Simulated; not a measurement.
# The hydrogen interstitial H_i (12-fold void) in MgAl2C2 (P-3m1) at charge −1, part 2 of 3

Wanted: the geometry of H_i (12-fold void) at charge −1 in MgAl2C2 (P-3m1), and the states that it brings. We take a cell of 90 host atoms with 1 H put in.

Plane-wave PAW DFT, LDA; relaxation and single points of a defect supercell at fixed charge in a uniform background.

So far: Set-up; Relaxation, LDA.

### Step 3. Single point

Level of this step: plane-wave PAW DFT, LDA; single point of a charged defect supercell on the structure relaxed with LDA.

The relaxed structure is kept and the sampling changed to a 2×2×2 shifted mesh. This run also reports how far each state near the gap is spread.

The sampling is now a 2×2×2 shifted mesh.

Contents of qm1.point/input.yaml:

```yaml
crystal:
  checkpoint: "../qm1.relax.run"
  host: checkpoint
total_charge: -1
basis:
  ecutwfc: 420
  xc_grid: 2
hamiltonian:
  xc: lda
kpoints:
  mp_grid: { grid: [2, 2, 2], shift: [0.5, 0.5, 0.5] }
scf:
  occupations: { method: fermi_dirac, width: 0.01 }
  max_iter: 60
output:
  forces: true
  eigenvalues: true
  charged_corrections:
    epsilon: [7.46, 7.46, 8.63]
    static_epsilon: [15.88, 15.88, 30.78]
    defect_position: [0.666667, 0.666667, 0.25]
  eigenstates: { localisation: true }
  populations: true
  band_densities: [{ bands: [v1, v1] }, { bands: [c1, c1] }]
  write_density: true
  write_potential: true
  volumetric_format: npy
checkpoint:
  write: "../qm1.point.run"
  compress: false
  write_wavefunctions: false
  write_every: 100000
```

Command:

```bash
dft run input.yaml --threads 4 --pin off --max-ram 6594MiB --backend cpu --events-out ev --progress --plain --runs-dir out
```

Numbers of over 12 decimals in the logs are rounded to 6 here.

Output:

```text
[...]
crystal.checkpoint: the structure is that of <dir>, a `relax` run, at its step 5: its result, under lda at a charge of -1 e; 91 atoms read, 0 with a starting moment; no density is read with it (checkpoint.read); crystal.structure_sha256 for this input is
[...]
Crystal: 91 atoms, lattice volume = 996.290 Å³
Basis set: ecut = 420 eV, 19551 PW (Γ), exchange–correlation on 144×144×160 points (8 copies of the dense FFT grid, shifted against one another)
Bands: 308, of which v1, the nominal top of the filled ones, is band 217 counted from 1 (216 counted from 0)
Symmetry: 1 space group operations
[...]
k-points: 4 of 8 (time reversal used)
[...]
SCF iter   1: F=—  HF=-61455.524737 eV  |F-HF|=—  |Δ(HF+E_count)|=         —  Δρ=1.04e-2  dr2=1.31e0  ethr=1.77e-3  ⟨swp⟩=6.0  Hψ=5248  notcnv=0  defer=154
[...]
SCF iter   8: F=-61455.018334 eV  HF=-61455.018334 eV  |F-HF|=1.00e-8  |Δ(HF+E_count)|=   3.65e-8  Δρ=1.23e-6  dr2=1.79e-8  ethr=2.30e-11  ⟨swp⟩=19.2  Hψ=10101  notcnv=0
SCF 1 converged in 8 iterations: F = -61455.018334 eV  dr2 = 1.79e-8
[...]
SCF converged after 8 iterations
Free energy (F): -61455.018334 eV
[...]
Internal energy: -61455.018334 eV  (E = F + TS)
E sigma→0 (E₀):  -61455.018334 eV
Fermi energy:    9.849071 eV
[...]
--- Forces (eV/Å), atoms counted from 1 ---
  atom   1  Mg     0.01084336    -0.00864649    -0.00416952
  atom   2  Al    -0.00126524     0.00543157     0.00332294
  [... 39 atoms left out ...]
  atom  42  Al     0.00271523    -0.05772036    -0.04057485
  atom  43  Al    -0.04977199    -0.02813305     0.03771709
  [... 8 atoms left out ...]
  atom  52  Al    -0.05031326     0.02850811    -0.03906552
  [... 20 atoms left out ...]
  atom  73  Al     0.04220697    -0.02728833     0.03796481
  atom  74  C      0.00991950    -0.00154644    -0.27372749
  [... 7 atoms left out ...]
  atom  82  Al     0.05088456     0.02569705    -0.03898480
  atom  83  Al    -0.00231213     0.05706584     0.03507495
  atom  84  C      0.00059231     0.01180154    -0.26893383
  atom  85  C      0.00968907     0.00496210     0.26683802
  [... 5 atoms left out ...]
  atom  91  H      0.00012422    -0.00053163     0.01314684
  max |Σ_I F_I| component: 3.76e-7 eV/Å
[...]
F Makov-Payne    = n/a  (the rows are of the electrons' constant alone; dft place-levels tells what screens the charge)
[...]
--- Band table (eV) ---
[...]
[... further k-points left out ...]
--- Löwdin populations: 91 sites ---
  site symbol       q [e]
     0     Mg      8.3867
     1     Al      2.3942
  [... 39 atoms left out ...]
    41     Al      2.3985
    42     Al      2.3984
  [... 8 atoms left out ...]
    51     Al      2.3984
  [... 20 atoms left out ...]
    72     Al      2.3981
    73      C      5.3322
  [... 7 atoms left out ...]
    81     Al      2.3987
    82     Al      2.3986
    83      C      5.3325
    84      C      5.3322
  [... 5 atoms left out ...]
    90      H      1.2185
  spilling = 0.009532 (of n_electrons = 434.000000)
--- Band densities, each state counted as filled ---
  window                                       electrons  max residual (eV)  cut levels
  bands: [v1, v1]                               2.000000             1.2e-9           0
  bands: [c1, c1]                               2.000000             8.6e-5           0
```

It took 2 min on 4 threads of Arm Neoverse V2, shared host; peak memory 4.8 GiB.

Reading the cycles: dr2 is the Hartree energy of the density residual (eV), the measure of convergence; HF is the Harris–Foulkes estimate of the energy, which meets the free energy F at convergence.

Under LDA at a 2×2×2 shifted mesh the largest force component on this structure is 0.27 eV/Å, so it isn't at rest in these settings.

States next to the filling edge at the first k-point, on the run's own zero (eigenstates.tsv). The participation number counts the atoms that a state is spread over, of 91; bands count from 0.

```
spin  band  energy (eV)  occupation  participation  largest share on  share
both   211        8.078        2.00           52.4               C20   0.03
both   212        8.271        2.00           51.2               C15   0.03
both   213        8.460        2.00           54.3               C89   0.03
both   214        8.528        2.00           45.1               C25   0.04
both   215        8.549        2.00           46.1               C34   0.04
both   216        8.951        2.00           11.8               H91   0.26
both   217       10.897        0.00           82.1              Al88   0.02
both   218       11.038        0.00           63.2              Al57   0.03
both   219       11.199        0.00           81.1               Al2   0.02
both   220       11.369        0.00           77.9              Al13   0.02
both   221       11.562        0.00           83.5               Al7   0.02
```

Under LDA at the first k-point of a 2×2×2 shifted mesh, the highest filled state is spread over 12 of 91 atoms, and the lowest empty one, 1.95 eV above it, is spread over 82 of 91 atoms.

Löwdin populations of the atoms near the centre, and their excess over far atoms of the same element, which can also hold differences between inequivalent host sites (the log counts sites from 0):

```
atom  distance from the centre (Å)  electrons  excess
 H91                          0.01      1.219       -
Al82                          2.05      2.399   0.013
Al83                          2.05      2.399   0.013
Al73                          2.06      2.398   0.013
Al52                          2.06      2.398   0.013
Al42                          2.06      2.398   0.013
Al43                          2.06      2.398   0.013
 C84                          2.39      5.332   0.008
```

Smooth density of the highest filled band in the ac plane at fractional y = 0.667, through the centre, with atoms of Mg and H within 0.45 Å of it.

Ten steps, logarithmic in the rise over the least value, from '_' (0.00 Å⁻³) to '@' (0.56 Å⁻³), each cell a mean:
```
________________________________________________________
________________________________________________________
________________________________________________________
________________________________________________________
________________________________________________________
________________________________________________________
________________________________________________________
________________________________________________________
________________________________________________________
________________________________________________________
________________________________________________________
________________________________________________________
________________________________________________________
________________________________________________________
__________________________......____________....________
________________________..::::..__::----::__..::..______
________________________..::..__--++##**++::__..::..____
______________________......__..==##@@@@##==..__....____
________________________....__..==##@@%%**==__..::..____
________________________..::..__::==++++==..__::::..____
__________________________..::..____....____..::..______
____________________________....____________....________
________________________________________________________
________________________________________________________
```
Columns run along a (10.0 Å), rows up along c (11.4 Å). Atoms in or near the plane, at fractional coordinates: Mg at (0.00, 0.00), Mg at (0.00, 0.50), Mg at (0.33, 0.00), Mg at (0.33, 0.50), Mg at (0.67, 0.00), Mg at (0.67, 0.50), H at (0.67, 0.25).

Smooth density of the lowest empty band in the ac plane at fractional y = 0.667, through the centre, with atoms of Mg and H within 0.45 Å of it.

Ten steps, logarithmic in the rise over the least value, from '_' (0.01 × 1e-2 Å⁻³) to '@' (1.05 × 1e-2 Å⁻³), each cell a mean:
```
----++++**++++==::----++**##****++--====--++******++==::
..==++******++==....==**######**++--__::==++******++--__
==++****##**++----==++****##****==----==++******++==::--
######**++++++**##########++==++****########**++++++**##
@@@@%%##==++##%%@@@@@@@@%%**++**%%%%%%%%%%%%**==**%%%%@@
@@@@@@%%++++%%@@@@@@@@@@@@##++##%%@@@@@@@@%%##++##@@@@@@
@@@@@@##++++%%@@@@@@@@@@%%**++##%%@@@@@@@@%%##++##@@@@@@
%%%%##**====##%%%%%%%%%%##++==**##%%%%%%####**==**%%%%%%
**++++++************++====++**********++++==++++********
::..--++**##**++==::..::==********++--..::++**####**++==
..::==++******++--::..==++******++==--::==**######**++--
==--==++++++++==--==--==++****++==--====--++********==--
==--==++++++==--::==--==++**++++==::--==--==++++++==----
..--++++****++--....--++++**++++--..__::==++++++==--..__
::--==++****==::__::--====++++==--..__::--++**++==::__..
++==========--::====++==--::--==--....::::======----====
******==--::==++****####**++==----==++==--::::--++****##
######**++++**############**++----++%%##++----++########
####**++====****##########**==--::++####++--==++**######
**++==--::--==++******++++------::::----::----====++****
--::..==++++====------::::==++++==--......--====----====
..__--++****++==--::__..--++++++++==::__..--++++++++==--
....--++++++++==--::..::====++++==--::..::==++****++==--
==::--==++++++==--++----++++++++==--++==--==++++++++====
```
Columns run along a (10.0 Å), rows up along c (11.4 Å). Atoms in or near the plane, at fractional coordinates: Mg at (0.00, 0.00), Mg at (0.00, 0.50), Mg at (0.33, 0.00), Mg at (0.33, 0.50), Mg at (0.67, 0.00), Mg at (0.67, 0.50), H at (0.67, 0.25).

Electrostatic potential energy in the ac plane at fractional y = 0.667, through the centre, with atoms of Mg and H within 0.45 Å of it. With pseudopotentials it is smooth inside the atoms' cores, unlike the true potential.

Values in eV, 13 rows by 16 columns, each cell a mean:
```
-23   3  10   9  -5 -26  -6   9  10   1 -28 -18   7  11   7 -16
  9   9   6   7   9   9   9   7   6   9   9   9   8   6   8   9
 11   9   4   5  10  11  10   5   4   9  11  11   7   3   7  11
 11   9   5   6  10  11  10   6   5   9  11  11   7   4   8  11
 11   9   4   6  10  11  10   6   4   9  10  10   7   4   8  10
 -8   6  10   9   2 -11   2   9  10   5 -13  -6   8  10   8  -4
-46  -2  10   8 -19 -50 -19   8  10  -4 -46 -33   5  11   4 -36
  0   8   9   9   5  -1   5   9   9   8   2   4   9   9   9   2
 11   9   3   5  10  11  10   5   3   8  11  10   6   2   7  11
 11   9   6   7  10  11  10   6   5   8 -12   0   7   4   8  11
 11   9   3   5  10  11  10   5   2   8   9   9   6   2   7  11
  7   9   8   8   8   6   8   8   8   9   7   8   9   7   9   7
-37   0  10   9 -14 -41 -14   9  10  -1 -35 -24   6  11   5 -29
```
Columns run along a (10.0 Å; values clipped at the 3rd and 97th percentile), rows up along c (11.4 Å). Atoms in or near the plane, at fractional coordinates: Mg at (0.00, 0.00), Mg at (0.00, 0.50), Mg at (0.33, 0.00), Mg at (0.33, 0.50), Mg at (0.67, 0.00), Mg at (0.67, 0.50), H at (0.67, 0.25).

(Part 2 of 3 ends here.)

[Logs are printed without paths, hosts, clocks, repeated set-up lines and the standing remarks that a program may print on its own settings, such as how far it seeks lower states.]

[Hosts, paths, dates, database ids (printed as entryN), source tags and the programs' standing remarks are cut or masked in the printed files.]

[A defect's name tells the site on which it was built; relaxed atoms can leave that site.]

[For some hosts the program warned that the k-mesh of the response run may be too coarse for force constants and the static dielectric constant; such warnings are not shown here.]
